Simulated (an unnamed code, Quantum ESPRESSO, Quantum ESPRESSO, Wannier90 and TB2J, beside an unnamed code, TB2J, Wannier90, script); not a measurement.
# MnS: exchange couplings from Wannier functions

How far can couplings from a Wannier model of MnS be trusted?

Calculated with Quantum ESPRESSO, Wannier90 and TB2J, beside the unnamed code; PBEsol with U = 4 eV on Mn, plane waves, collinear spins.

This account leaves out most program logs.

In doubt: warnings of the run leave room for a lower electronic state (step 8), so energies may not be the lowest and differences between runs may mislead.

## Step 1: The starting structure

It takes space group R-3m (No. 166, trigonal). Conventional cell: a = 3.660 Å, b = 3.660 Å, c = 8.913 Å, α = 90.00°, β = 90.00°, γ = 120.00°. Nearest to Mn lie 6 S at 2.58 Å. Nearest to S lie 6 Mn at 2.58 Å. Farther neighbours and most contacts between anions are not listed.

The cell is taken from the Materials Project. The cell comes from a database of computed structures and need not be a phase that has been made.

## Step 2: The magnetic state

Isotropic couplings come from the two spin channels of a collinear state, so this run has no spin–orbit coupling. It also sets the energy scale for the windows.

Starting order: parallel moments.

scf.in

```
&control
  calculation = 'scf', prefix = 'w', outdir = './tmp', pseudo_dir = './pseudo'
/
&system
  ibrav = 0, nat = 4, ntyp = 2
  ecutwfc = 72
  occupations = 'smearing', smearing = 'fd', degauss = 0.003675
  nbnd = 31
  nspin = 2
  starting_magnetization(1) = 0.450
/
&electrons
  conv_thr = 1e-09, mixing_beta = 0.4, mixing_mode = 'plain', electron_maxstep = 100
/
CELL_PARAMETERS angstrom
 1.82999601 1.05654869 5.94184056
 -1.82999601 1.05654869 5.94184056
 0.00000000 -2.11309738 5.94184056
ATOMIC_SPECIES
 Mn 1.0 Mn.upf
 S 1.0 S.upf
ATOMIC_POSITIONS crystal
 Mn 0.00000000 0.00000000 0.00000000
 Mn 0.50000000 0.50000000 0.50000000
 S 0.74999955 0.74999955 0.74999955
 S 0.25000045 0.25000045 0.25000045
K_POINTS automatic
 6 6 6 0 0 0
HUBBARD ortho-atomic
 U Mn-3d 4.0
```

Launch:

```sh
$ OMP_NUM_THREADS=1 mpirun -n 2 pw.x -nk 2 -in scf.in > scf.out
```

Numbers from this step:

```
Fermi energy           : 10.92 eV
magnetization          : 10 μB
absolute magnetization : 10 μB
```

Spin moment in the sphere by atom:

```
atom  spin moment in the sphere (μB)
 Mn1                            4.47
 Mn2                            4.47
  S3                            0.12
  S4                            0.12
```

The run ends ferromagnetic, in the typed pattern.

## Step 3: States on the Wannier mesh

This interface needs every point of a uniform mesh, without symmetry, and many empty states for the outer window.

nscf.in

```
&control
  calculation = 'nscf', prefix = 'w', outdir = './tmp', pseudo_dir = './pseudo', verbosity = 'low'
/
&system
  ibrav = 0, nat = 4, ntyp = 2
  ecutwfc = 72
  occupations = 'smearing', smearing = 'fd', degauss = 0.003675
  nbnd = 40
  nspin = 2
  starting_magnetization(1) = 0.450
  nosym = .true., noinv = .true.
/
&electrons
  conv_thr = 1e-09, mixing_beta = 0.4, mixing_mode = 'plain', electron_maxstep = 100, diago_full_acc = .true.
/
CELL_PARAMETERS angstrom
 1.82999601 1.05654869 5.94184056
 -1.82999601 1.05654869 5.94184056
 0.00000000 -2.11309738 5.94184056
ATOMIC_SPECIES
 Mn 1.0 Mn.upf
 S 1.0 S.upf
ATOMIC_POSITIONS crystal
 Mn 0.00000000 0.00000000 0.00000000
 Mn 0.50000000 0.50000000 0.50000000
 S 0.74999955 0.74999955 0.74999955
 S 0.25000045 0.25000045 0.25000045
K_POINTS crystal
64
 0.0000000000 0.0000000000 0.0000000000 0.01562500
 0.0000000000 0.0000000000 0.2500000000 0.01562500
 0.0000000000 0.0000000000 0.5000000000 0.01562500
 ... (the rest of the uniform mesh)
HUBBARD ortho-atomic
 U Mn-3d 4.0
```

Launch:

```sh
$ OMP_NUM_THREADS=1 mpirun -n 2 pw.x -nk 2 -in nscf.in > nscf.out
```

## Step 4: The interface to Wannier90, spin up

Overlaps and projections are written for Wannier90; the same call with spin_component = 'down' serves the other channel.

pw2wan.in

```
&inputpp
  outdir = './tmp', prefix = 'w', seedname = 'w_up'
  write_mmn = .true., write_amn = .true., spin_component = 'up'
/
```

Launch:

```sh
$ OMP_NUM_THREADS=1 mpirun -n 2 pw2wannier90.x -in pw2wan.in > pw2wannier90_up.out
```

## Step 5: Wannier90, spin up

The subspace is chosen for smoothness across the zone with the frozen states kept; with no localisation steps the functions are the projections of the trial orbitals on that subspace.

w_up.win

```
num_wann = 20
num_bands = 32
exclude_bands = 1-8
dis_win_max = 21.69
dis_froz_max = 12.92
dis_num_iter = 200
dis_conv_tol = 1e-7
dis_mix_ratio = 0.8
num_iter = 0
conv_tol = 1e-6
conv_window = 4
num_print_cycles = 50
guiding_centres = true
write_hr = true
write_xyz = true
begin projections
f=0.000000,0.000000,0.000000:s;d
f=0.500000,0.500000,0.500000:s;d
f=0.750000,0.750000,0.750000:s;p
f=0.250000,0.250000,0.250000:s;p
end projections
begin unit_cell_cart
ang
 1.82999601 1.05654869 5.94184056
 -1.82999601 1.05654869 5.94184056
 0.00000000 -2.11309738 5.94184056
end unit_cell_cart
begin atoms_frac
Mn 0.00000000 0.00000000 0.00000000
Mn 0.50000000 0.50000000 0.50000000
S 0.74999955 0.74999955 0.74999955
S 0.25000045 0.25000045 0.25000045
end atoms_frac
mp_grid = 4 4 4
begin kpoints
 0.0000000000 0.0000000000 0.0000000000
 0.0000000000 0.0000000000 0.2500000000
 0.0000000000 0.0000000000 0.5000000000
 ... (the rest of the uniform mesh)
end kpoints
```

Launch:

```sh
$ OMP_NUM_THREADS=1 mpirun -n 2 wannier90.x w_up > wannier90_up.out
```

Numbers from this step:

* gauge-invariant spread: 19.96 Å²
* diagonal spread: 0 Å²
* off-diagonal spread: 5.989 Å²
* total spread: 25.95 Å²

Interpolated by postw90 (geninterp) along a path through the zone, the model misses the run's bands near the Fermi energy by 47 meV r.m.s. (216 meV at most).

## Step 6: Wannier90, spin down

w_dn.win is the same file as w_up.win; the overlaps are those of the other spin channel.

Launch:

```sh
$ OMP_NUM_THREADS=1 mpirun -n 2 wannier90.x w_dn > wannier90_dn.out
```

Read from the output:

```
gauge-invariant spread : 22.58 Å²
diagonal spread        : 0 Å²
off-diagonal spread    : 6.402 Å²
total spread           : 28.98 Å²
```

Interpolated by postw90 (geninterp) along a path through the zone, the model misses the run's bands near the Fermi energy by 16 meV r.m.s. (28 meV at most).

## Step 7: Couplings by TB2J, mesh 7×7×7

TB2J builds Green's functions from the two spin models and rotates the on-site exchange splitting of each magnetic atom.

Launch:

```sh
$ OMP_NUM_THREADS=1 wann2J.py --posfile POSCAR --efermi 10.9205 --kmesh 7 7 7 --elements Mn --prefix_up w_up --prefix_down w_dn --emin -16.1 --nz 60 --rcut 8 --np 1 --output_path TB2J_results > tb2j.out
```

exchange.out, its first lines:

```text
==========================================================================================
Information:
Exchange parameters generated by TB2J 0.9.22
 Input from collinear Wannier90 data.
 Tight binding data from ./.
 Prefix of wannier function files:w_up and w_dn.
Warning: Please check if the noise level of Wannier function Hamiltonian to make sure it is much smaller than the exchange values.

Wannier90 WS interpolation: global ndegen Wigner-Seitz weights (scheme 1).

==========================================================================================
Cell (Angstrom):
1.82999601  1.05654869  5.94184056
-1.82999601  1.05654869  5.94184056
0.00000000  -2.11309738  5.94184056

==========================================================================================
Atoms:
(Note: charge and magmoms only count the wannier functions.)
Atom number        x             y             z       w_charge  w_magmom
Mn1             0.00000000    0.00000000    0.00000000    5.9047    4.6529
Mn2            -0.00000000    0.00000000    8.91276083    5.9134    4.6510
S1              0.00000000    0.00000000   13.36913323    7.0787    0.3360
S2             -0.00000000    0.00000000    4.45638844    7.0832    0.3400
Total                                                    25.9799    9.9799

==========================================================================================
Orbitals used in decomposition:
The name of the orbitals for the decomposition:
Mn1 : ['orb_1', 'orb_2', 'orb_3', 'orb_4', 'orb_5', 'orb_6']
Mn2 : ['orb_1', 'orb_2', 'orb_3', 'orb_4', 'orb_5', 'orb_6']

==========================================================================================
Exchange:
    i      j          R        J_iso(meV)          vector          distance(A)
----------------------------------------------------------------------------------------
   Mn1   Mn2   (  0,  -1,   0) -1.1643   ( 1.830, -1.057,  2.971)  3.646
J_iso: -1.1643
Combined J tensor (meV) [J = Jiso*I + DMI_antisymmetric + Jani_symmetric]:
[[-1.164  0.     0.   ]
 [ 0.    -1.164  0.   ]
 [ 0.     0.    -1.164]]
----------------------------------------------------------------------------------------
   Mn2   Mn1   (  0,   1,   0) -1.1643   (-1.830,  1.057, -2.971)  3.646
J_iso: -1.1643
Combined J tensor (meV) [J = Jiso*I + DMI_antisymmetric + Jani_symmetric]:
[[-1.164  0.     0.   ]
 [ 0.    -1.164  0.   ]
 [ 0.     0.    -1.164]]
----------------------------------------------------------------------------------------
   Mn1   Mn2   ( -1,   0,   0) -1.1643   (-1.830, -1.057,  2.971)  3.646
J_iso: -1.1643
Combined J tensor (meV) [J = Jiso*I + DMI_antisymmetric + Jani_symmetric]:
[[-1.164  0.     0.   ]
 [ 0.    -1.164  0.   ]
 [ 0.     0.    -1.164]]
----------------------------------------------------------------------------------------
   Mn1   Mn2   (  0,  -1,  -1) -1.3554   ( 1.830,  1.057, -2.971)  3.646
J_iso: -1.3554
Combined J tensor (meV) [J = Jiso*I + DMI_antisymmetric + Jani_symmetric]:
```

## Step 8: The force theorem without a model

The same theorem can be summed over the plane-wave states with the whole exchange field, which needs no model and serves as the reference.

input.yaml

```yaml
crystal:
  lattice:
    - [1.8299960137, 1.0565486912, 5.9418405555]
    - [-1.8299960137, 1.0565486912, 5.9418405555]
    - [0.0, -2.1130973823, 5.9418405555]
  atoms:
    - { symbol: Mn, position: [0.0, 0.0, 0.0], spin: 4.5 }
    - { symbol: Mn, position: [0.5, 0.5, 0.5], spin: 4.5 }
    - { symbol: S, position: [0.74999955, 0.74999955, 0.74999955] }
    - { symbol: S, position: [0.25000045, 0.25000045, 0.25000045] }
magnetization:
  spin_polarized: true
kpoints:
  mp_grid: { grid: [6, 6, 6] }
scf:
  occupations: { method: fermi_dirac, width: 0.1 }
  max_iter: 120
hamiltonian:
  xc: pbesol
  hubbard: { sites: [{ species: Mn, l: d, u_eff: 4.0 }] }
output:
  eigenstates:
    nscf_kmesh: { grid: [8, 8, 8] }
    top_band: c63
    exchange_couplings: { magnetic: [{ species: Mn }], moments: rigid }
```

Launch:

```sh
$ dft run input.yaml --threads 2 --pin off --max-ram 5120MiB --backend cpu --events-out ev --progress --plain --runs-dir out
```

It took 71 s on 2 threads; peak memory 0.88 GiB.

Both sets by shell (meV; means, or a range where the pairs of a shell differ clearly):

```
 pair  distance (Å)  pairs             TB2J  without a model
Mn-Mn         3.646     12   -1.36 to -1.05            -1.05
Mn-Mn         3.660     12  -1.06 to -0.979           -0.931
Mn-Mn         5.166     12            -3.65            -5.47
Mn-Mn         6.306     12          -0.0956           -0.161
Mn-Mn         6.331     24          -0.0741           -0.169
Mn-Mn         6.339     12          -0.0777           -0.162
```

## Step 9: Results

| Item | Value |
| --- | --- |
| J of Mn-Mn at 5.166 Å, TB2J (E = −Σ J e·e, ordered pairs) | -3.65 meV |
| J of Mn-Mn at 5.166 Å, without a model | -5.47 meV |
| r.m.s. difference over the listed pairs | 33 % of the reference |

**Reading.** For the strongest shell of the reference, Mn-Mn at 5.166 Å, TB2J gives -3.65 meV and the sum without a model -5.47 meV; over all listed pairs the two differ by 33 % of the reference (r.m.s.). The TB2J set misses by more than a quarter, so it isn't confirmed. TB2J takes the on-site part of the exchange splitting and leaves out spin-dependent hoppings, so its couplings hang on the Wannier functions; known faults of TB2J with misplaced Wannier centres can add to a miss. The reference is free of that choice, but its convergence in the mesh wasn't tested. Potentials (norm-conserving and PAW), meshes and smearings (0.05 and 0.1 eV) differ too, and the largest site moments are 4.47 and 4.47 μB. Summed over the listed shells with the signs of this state, the reference couplings are negative, so they speak against it. Both rotate rigid moments at a frozen potential, which can miss size and sign. The typed state was kept; it was not shown to be the lowest, and a real sample may order otherwise.

[Logs and program files are shortened in this print: banners, set-up blocks, solver, clock and traceback lines can be left out without a mark of their own.]

[Logs are printed without paths, hosts, clocks, repeated set-up lines and the standing remarks that a program may print on its own settings, such as how far it seeks lower states.]

[Hosts, paths, dates, database ids (printed as entryN), source tags and the programs' standing remarks are cut or masked in the printed files.]

[Where a cell is said to come from a database of computed structures, the database is the Materials Project.]

[Lattice constants of own cells that a recipe calls measured were typed without a cited source.]

[This study's Quantum ESPRESSO runs used version 7.5.]
